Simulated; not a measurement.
# Be3N2 (P6_3/mmc):V_N (site 1), thermodynamic levels from a 120-atom cell

Wanted: the transition levels of a vacancy in Be3N2 (P6_3/mmc), from a cell of 120 host atoms with 1 N taken out.

Method: place-levels on PBEsol runs: charge-transition levels and formation energies with image-charge correction and potential alignment at the atomic sites.

### Step 1. Starting point

The cell holds 119 atoms: 72 Be and 47 N. Its edges and angles: a = 9.829 Å, b = 9.829 Å, c = 9.710 Å, α = 90.0°, β = 90.0°, γ = 120.0°. It derives from Be3N2 (space group P6_3/mmc). Nearest the centre at fractional (0.500, 0.500, 0.500): Be42 at 1.81 Å, Be95 at 1.81 Å, Be94 at 1.81 Å, Be70 at 1.81 Å, Be101 at 1.81 Å, Be6 at 1.81 Å, Be103 at 2.43 Å, Be106 at 2.43 Å.

Known beforehand: the electronic dielectric constant, (4.54, 4.54, 5.47), and the static one, (11.71, 11.71, 32.82), from a response run on this crystal (DFPT, PBEsol) at that run's own cell.

The cell's shortest repeat is 9.7 Å.

### Step 2. The runs of each charge state

Levels follow from differences of total energies between charge states, each relaxed by itself.

Random displacements of about 0.05 Å break the site symmetry at the start, so that the relaxation can reach a distorted minimum if there is one. Forces are taken at one point at (¼, ¼, ¼). The cell holds 1 electron fewer than the neutral one, with a uniform background that keeps it neutral on the whole.

The sampling was tested on the host first: at the k-points planned (1x1x1 shifted 0.25 0.25 0.25) its energy lies -0.001 eV an atom from the dense-mesh value, under the bound of 0.02 eV set for this test; that bounds the host's error, not the defect's.

One of the inputs; charge, spin and start change from state to state.

qp1.relax/input.yaml reads:

```yaml
crystal:
  lattice:
    - [4.25594168, 2.45716908, 0.0]
    - [-4.25594168, 2.45716908, 0.0]
    - [0.0, 0.0, 9.71005664]
  atoms:
    - { symbol: Be, position: [0.0, 0.66666667, 0.07824696] }
    - { symbol: Be, position: [0.33333333, 0.33333333, 0.07824696] }
    - { symbol: Be, position: [0.66666667, 0.0, 0.07824696] }
    - { symbol: Be, position: [0.0, 0.33333333, 0.57824696] }
    - { symbol: Be, position: [0.33333333, 0.0, 0.57824696] }
    - { symbol: Be, position: [0.66666667, 0.66666667, 0.57824696] }
    - { symbol: Be, position: [0.0, 0.33333333, 0.92175304] }
    - { symbol: Be, position: [0.33333333, 0.0, 0.92175304] }
    - { symbol: Be, position: [0.66666667, 0.66666667, 0.92175304] }
    - { symbol: Be, position: [0.0, 0.66666667, 0.42175304] }
    - { symbol: Be, position: [0.33333333, 0.33333333, 0.42175304] }
    - { symbol: Be, position: [0.66666667, 0.0, 0.42175304] }
    - { symbol: Be, position: [0.0, 0.0, 0.25] }
    - { symbol: Be, position: [0.33333333, 0.66666667, 0.25] }
    - { symbol: Be, position: [0.66666667, 0.33333333, 0.25] }
    - { symbol: Be, position: [0.0, 0.0, 0.75] }
    - { symbol: Be, position: [0.33333333, 0.66666667, 0.75] }
    - { symbol: Be, position: [0.66666667, 0.33333333, 0.75] }
    - { symbol: "N", position: [0.0, 0.0, 0.0] }
    - { symbol: "N", position: [0.33333333, 0.66666667, 0.0] }
    - { symbol: "N", position: [0.66666667, 0.33333333, 0.0] }
    - { symbol: "N", position: [0.0, 0.0, 0.5] }
    - { symbol: "N", position: [0.33333333, 0.66666667, 0.5] }
    - { symbol: "N", position: [0.66666667, 0.33333333, 0.5] }
    - { symbol: "N", position: [0.0, 0.66666667, 0.25] }
    - { symbol: "N", position: [0.33333333, 0.33333333, 0.25] }
    - { symbol: "N", position: [0.66666667, 0.0, 0.25] }
    - { symbol: "N", position: [0.0, 0.33333333, 0.75] }
    - { symbol: "N", position: [0.33333333, 0.0, 0.75] }
    - { symbol: "N", position: [0.66666667, 0.66666667, 0.75] }
  supercell: [2, 2, 1]
  defects: [{ vacancy: 111 }]
total_charge: 1
basis:
  ecutwfc: 420
  xc_grid: 2
hamiltonian:
  xc: pbesol
kpoints:
  mp_grid: { grid: [1, 1, 1], shift: [0.25, 0.25, 0.25] }
scf:
  occupations: { method: fixed }
  max_iter: 100
output:
  forces: true
  charged_corrections:
    epsilon: [4.54, 4.54, 5.47]
    static_epsilon: [11.71, 11.71, 32.82]
relax:
  f_tol: 0.02
  max_steps: 80
  random_displacement: { amplitude: 0.05, seed: 2717 }
checkpoint:
  write: "../qp1.relax.run"
  compress: false
  write_wavefunctions: true
  write_every: 100000
```

Started as:

```
$ dft run input.yaml --threads 4 --pin off --max-ram 7536MiB --backend cpu --events-out ev --progress --plain --runs-dir out
```

The relaxed structure is kept and the sampling changed to a 2×2×2 shifted mesh.

The run of this state that the levels use, under PBEsol:

qp1.point/input.yaml reads:

```yaml
crystal:
  checkpoint: "../qp1.relax.run"
  host: checkpoint
total_charge: 1
basis:
  ecutwfc: 420
  xc_grid: 2
hamiltonian:
  xc: pbesol
kpoints:
  mp_grid: { grid: [2, 2, 2], shift: [0.5, 0.5, 0.5] }
scf:
  occupations: { method: fermi_dirac, width: 0.01 }
  max_iter: 100
output:
  forces: true
  eigenvalues: true
  charged_corrections:
    epsilon: [4.54, 4.54, 5.47]
    static_epsilon: [11.71, 11.71, 32.82]
    defect_position: [0.5, 0.5, 0.5]
  eigenstates: { localisation: true }
  populations: true
  band_densities: [{ bands: [v1, v1] }, { bands: [c1, c1] }]
  write_density: true
  write_potential: true
  volumetric_format: npy
checkpoint:
  read: "../qp1.relax.run"
  write: "../qp1.point.run"
  compress: false
  write_wavefunctions: false
  write_every: 100000
```

Relaxations under PBEsol at one point at (¼, ¼, ¼); times on 4 threads of Arm Neoverse V1, shared host:

| charge | moment (μB) | occupations | outcome | steps | largest displacement against the far atoms (Å) | time |
| --- | --- | --- | --- | --- | --- | --- |
| 0 | 1 | fixed | converged | 12 | 0.14 | 5.7 min |
| +1 | 0 | fixed | converged | 6 | 0.13 | 82 s |
| +2 | 1 | fixed | converged | 6 | 0.24 | 3.2 min |
| +3 | 0 | fixed | converged | 7 | 0.37 | 1.7 min |

Single points under PBEsol at a 2×2×2 shifted mesh; times on 4 threads of Arm Neoverse V1, shared host:

```
charge  moment (μB)  occupations    outcome     time
     0            1  fermi-dirac  converged  4.5 min
    +1            0  fermi-dirac  converged  2.4 min
    +2            1  fermi-dirac  converged    5 min
    +3            0  fermi-dirac  converged    2 min
```

Distances (Å) from the ideal centre to the nearest atoms after relaxation with PBEsol:

```csv
charge,moment (μB),1.,2.,3.,4.,5.,6.
0,1,Be 1.85,Be 1.85,Be 1.85,Be 1.85,Be 1.91,Be 1.92
+1,0,Be 1.93,Be 1.93,Be 1.93,Be 1.93,Be 1.93,Be 1.93
+2,1,Be 2.04,Be 2.04,Be 2.04,Be 2.04,Be 2.04,Be 2.04
+3,0,Be 2.17,Be 2.17,Be 2.17,Be 2.17,Be 2.17,Be 2.17
```

### Step 3. place-levels, PBEsol

A charged cell interacts with its images and the background, and its potential has another zero than the host's. place-levels removes the first by a point-charge model, screened by the static dielectric constant since the ions have relaxed around the charge, and the second by comparing potentials at atoms far from the defect.

The host is a run of the defect-free crystal in the same cutoffs, grids and k-points, so that basis and sampling errors cancel in part in the differences. Its band edges come from a run of the primitive cell that searches the zone for them. The host is run in a cell of 30 atoms on a matching mesh. Chemical potentials are energies per atom of N (N2 molecule), run with the same functional and cutoff.

levels.point.yaml reads:

```yaml
host:
  run: host.point.run
  levels_from: { run: edges.point.run }
states: [q0_M1.point.run, qp1.point.run, qp2_M1.point.run, qp3.point.run]
geometry_from:
  q0_M1.point.run: q0_M1.relax.run
  qp1.point.run: qp1.relax.run
  qp2_M1.point.run: qp2_M1.relax.run
  qp3.point.run: qp3.relax.run
  host.point.run: host.relax.run
chemical_potentials:
  "N":
    energy: -378.471758
    dataset: "<sha256 of the dataset>"
epsilon: [4.54, 4.54, 5.47]
static_epsilon: [11.71, 11.71, 32.82]
vertical:
  - { from: qp1.point.run, to: qp1.point_neutral.run }
  - { from: qp2_M1.point.run, to: qp2_M1.point_neutral.run }
  - { from: qp3.point.run, to: qp3.point_neutral.run }
```

Started as:

```
$ dft place-levels levels.point.yaml -- --threads 4 --pin off --max-ram 7536MiB
```

Numbers of over 12 decimals in the logs are rounded to 6 here.

What it wrote:

```text
[... repeated set-up lines and file paths are left out, and long positions are rounded to six places ...]
(+3/+2) 0.456 eV above the valence edge, 2.791 eV under the conduction edge; not on the lower envelope
(+2/+1) 0.344 eV above the valence edge, 2.903 eV under the conduction edge; not on the lower envelope
(+1/0) 3.344 eV above the valence edge, in the conduction band
(+3/+1) 0.400 eV above the valence edge, 2.847 eV under the conduction edge: charges between them are lowest nowhere
formation energy of charge +3: +1.865 eV with the Fermi level at the valence edge
formation energy of charge +2: +2.322 eV with the Fermi level at the valence edge
formation energy of charge +1: +2.666 eV with the Fermi level at the valence edge
formation energy of charge 0: +6.010 eV with the Fermi level at the valence edge
vertical +1 to 0: no energy, since no alignment is typed
  the change from vertical[0].from (qp1.point.run) to vertical[0].to (qp1.point_neutral.run): by its potential at epsilon [4.54, 4.54, 5.47] it stands at 0.500 0.500 0.500, with an rms radius of about 4.0 Å (2.4 2.4 2.2 Å across the planes of the cell's [...]
vertical +2 to 0: no energy, since no alignment is typed
  the change from vertical[1].from (qp2_M1.point.run) to vertical[1].to (qp2_M1.point_neutral.run): by its potential at epsilon [4.54, 4.54, 5.47] it stands at 0.500 0.500 0.500, with an rms radius of about 3.6 Å (2.0 2.0 2.2 Å across the planes of the cell's [...]
vertical +3 to 0: no energy, since no alignment is typed
  the change from vertical[2].from (qp3.point.run) to vertical[2].to (qp3.point_neutral.run): by its potential at epsilon [4.54, 4.54, 5.47] it stands at 0.500 0.500 0.500, with an rms radius of about 3.3 Å (1.9 1.9 1.9 Å across the planes of the cell's [...]
  edges by pbesol of host.levels_from (edges.point.run), its mesh sampled to repeats of 29.13 Å (the valence edge +0.143 eV and the conduction edge -0.627 eV from those of the host's own run), gap 3.247 eV; the host is sampled to repeats of 19.66 Å
  the defect's cells are sampled to repeats of 19.66 Å, like sampling
  charge +3: -24450.1907 eV with its correction of +0.609 eV, at epsilon [11.71, 11.71, 32.82], aligned at sites: -0.1699 eV, mean over 57 atomic sites at or beyond 4.86 Å from the defect at [0.5000, 0.5000, 0.5000], with +0.000000 for the charge's moments [...]
  charge +2: -24441.7795 eV with its correction of +0.214 eV, at epsilon [11.71, 11.71, 32.82], aligned at sites: -0.1418 eV, mean over 57 atomic sites at or beyond 4.86 Å from the defect at [0.5000, 0.5000, 0.5000], with +0.000000 for the charge's moments [...]
  charge +1: -24433.4804 eV with its correction of +0.002 eV, at epsilon [11.71, 11.71, 32.82], aligned at sites: -0.1225 eV, mean over 57 atomic sites at or beyond 4.86 Å from the defect at [0.5000, 0.5000, 0.5000], with +0.000000 for the charge's moments [...]
  charge 0: +0.000 eV for its dipole among its images, +0.000 omitted
  of states[3] (qp3.point.run): it parts from the run at its places by a charge that spreads by about 1.9 Å along one vector (1.5 Å or more is wide), by its potential at epsilon [4.54, 4.54, 5.47], taken for that of held ions (one typed too small widens it), [...]
  of states[2] (qp2_M1.point.run): it parts from the run at its places by a charge that spreads by about 2 Å along one vector (1.5 Å or more is wide), by its potential at epsilon [4.54, 4.54, 5.47], taken for that of held ions (one typed too small widens it), [...]
  of states[1] (qp1.point.run): it parts from the run at its places by a charge that spreads by about 2.4 Å along one vector (1.5 Å or more is wide), by its potential at epsilon [4.54, 4.54, 5.47], taken for that of held ions (one typed too small widens it), [...]
  of states[0] (q0_M1.point.run): its displacements don't fall off away from the defect: farther atoms stand 0.014 Å off the host's places. [...]
  of vertical[0].from (qp1.point.run): it parts from the run at its places by a charge that spreads by about 2.4 Å along one vector (1.5 Å or more is wide), by its potential at epsilon [4.54, 4.54, 5.47], taken for that of held ions (one typed too small [...]
  vertical[0].to (qp1.point_neutral.run): levels filled in part (TS 0.005 eV): its energy is of no whole electron's
  of vertical[0].to (qp1.point_neutral.run): its moments are held at its close (magnetization.spin_locking), by a field of 0.011 eV a Bohr magneton, and its energy and levels are of the state that this holds: a run that lets them go can end lower
  of vertical[1].from (qp2_M1.point.run): it parts from the run at its places by a charge that spreads by about 2 Å along one vector (1.5 Å or more is wide), by its potential at epsilon [4.54, 4.54, 5.47], taken for that of held ions (one typed too small [...]
  vertical[1].to (qp2_M1.point_neutral.run): levels filled in part (TS 0.003 eV): its energy is of no whole electron's
  of vertical[2].from (qp3.point.run): it parts from the run at its places by a charge that spreads by about 1.9 Å along one vector (1.5 Å or more is wide), by its potential at epsilon [4.54, 4.54, 5.47], taken for that of held ions (one typed too small [...]
```

It took 0.69 s on 4 threads of Arm Neoverse V1, shared host.

Under PBEsol the gap is 3.25 eV, (+3/+2) 0.46, (+2/+1) 0.34, (+1/0) 3.34 (outside the gap) eV; the steps are inverted, so the lowest state changes at (+3/+1) 0.40 eV.

Levels between the charges placed, in eV above the valence top:

|  | gap (eV) | (+3/+2) | (+2/+1) | (+1/0) |
| --- | --- | --- | --- | --- |
| PBEsol | 3.25 | 0.46 | 0.34 | 3.34 |

Corrections by state:

| charge | moment (μB) | image terms and alignment (eV) | band filling (eV) | ε used | over the lowest of its charge, as the program ranks them, band filling apart (eV) |
| --- | --- | --- | --- | --- | --- |
| +3 | 0.0 | 0.609 | - | principal values (11.71, 11.71, 32.82) | 0.000 |
| +2 | 1.0 | 0.214 | - | principal values (11.71, 11.71, 32.82) | 0.000 |
| +1 | 0.0 | 0.002 | - | principal values (11.71, 11.71, 32.82) | 0.000 |
| 0 | 1.0 | 0.000 | - | - | 0.000 |

The charged structures listed were also run neutral, and place-levels reads from each pair, by the potential or the spins, how wide the charge is by which they differ; that can be the carrier of either run.

```csv
charge,rms radius (Å),spread where it is widest against the cell (Å),wide from (Å),reading
+3,3.3,1.86,1.47,wide
+2,3.6,2.03,1.47,wide
+1,4.0,2.35,1.47,wide
```

The neutral runs of these pairs need not share the spin of the lowest neutral state, and very wide values only mean spread over the cell.

From the program's caveats on the states, each cut to its opening words:

- charge +3: it parts from the run at its places by a charge that spreads by about 1.9 Å along one vector (1.5 Å or more is wide), by its potential at epsilon [4.54, 4.54, [...]
- charge +3: its alignment with the host at atomic sites is doubtful: the mean over the far sites moves by +0.0844 eV from their farther parts to their nearer, more than [...]
- charge +2 (1 μB): it parts from the run at its places by a charge that spreads by about 2 Å along one vector (1.5 Å or more is wide), by its potential at epsilon [4.54, 4.54, [...]
- charge +2 (1 μB): its alignment with the host at atomic sites is doubtful: the mean over the far sites moves by +0.0514 eV from their farther parts to their nearer, more than [...]
- charge +1: it parts from the run at its places by a charge that spreads by about 2.4 Å along one vector (1.5 Å or more is wide), by its potential at epsilon [4.54, 4.54, [...]
- charge 0 (1 μB): its displacements don't fall off away from the defect: farther atoms stand 0.014 Å off the host's places

The host's formation energy from the elements is -1.122 eV per atom; it sets how far the chemical potentials can move.

Limit set by the element alone; other compounds of these elements are not counted. Chemical potentials from the elements' reference states: Be 0.00 eV, N -2.81 eV. Formation energy by charge state (Be-rich; gap 3.25 eV):

| charge | at valence top (eV) | at conduction bottom (eV) | correction included (eV) |
| --- | --- | --- | --- |
| +3 | -0.94 | 8.80 | 0.61 |
| +2 | -0.48 | 6.01 | 0.21 |
| +1 | -0.14 | 3.11 | 0.00 |
| 0 | 3.20 | 3.20 | 0.00 |

(Fermi level (eV), lowest formation energy (eV)): (0.00, -0.94), (0.29, -0.06), (0.59, 0.45), (0.88, 0.75), (1.18, 1.04), (1.47, 1.34), (1.77, 1.63), (2.07, 1.93), (2.36, 2.22), (2.66, 2.52), (2.95, 2.81), (3.25, 3.11)

Limit set by the element alone; other compounds of these elements are not counted. Chemical potentials from the elements' reference states: N 0.00 eV, Be -1.87 eV. Formation energy by charge state (N-rich; gap 3.25 eV):

```
charge  at valence top (eV)  at conduction bottom (eV)  correction included (eV)
    +3                 1.87                      11.61                      0.61
    +2                 2.32                       8.82                      0.21
    +1                 2.67                       5.91                      0.00
     0                 6.01                       6.01                      0.00
```

Fermi level (eV), lowest formation energy (eV) and a bar from the least value:
```
     0.00       1.87 
     0.29       2.75 #######
     0.59       3.26 ##########
     0.88       3.55 ############
     1.18       3.85 ###############
     1.47       4.14 #################
     1.77       4.44 ###################
     2.07       4.73 #####################
     2.36       5.03 #######################
     2.66       5.32 ##########################
     2.95       5.62 ############################
     3.25       5.91 ##############################
```

(Part 1 of 2 ends here.)

[Logs are printed without paths, hosts, clocks, repeated set-up lines and the standing remarks that a program may print on its own settings, such as how far it seeks lower states.]

[Hosts, paths, dates, database ids (printed as entryN), source tags and the programs' standing remarks are cut or masked in the printed files.]

[Where a table of states has a column of steps, it counts the stored structures, which are thinned; the runs took as many ionic steps or more.]

[A defect's name tells the site on which it was built; relaxed atoms can leave that site.]

[For some hosts the program warned that the k-mesh of the response run may be too coarse for force constants and the static dielectric constant; such warnings are not shown here.]
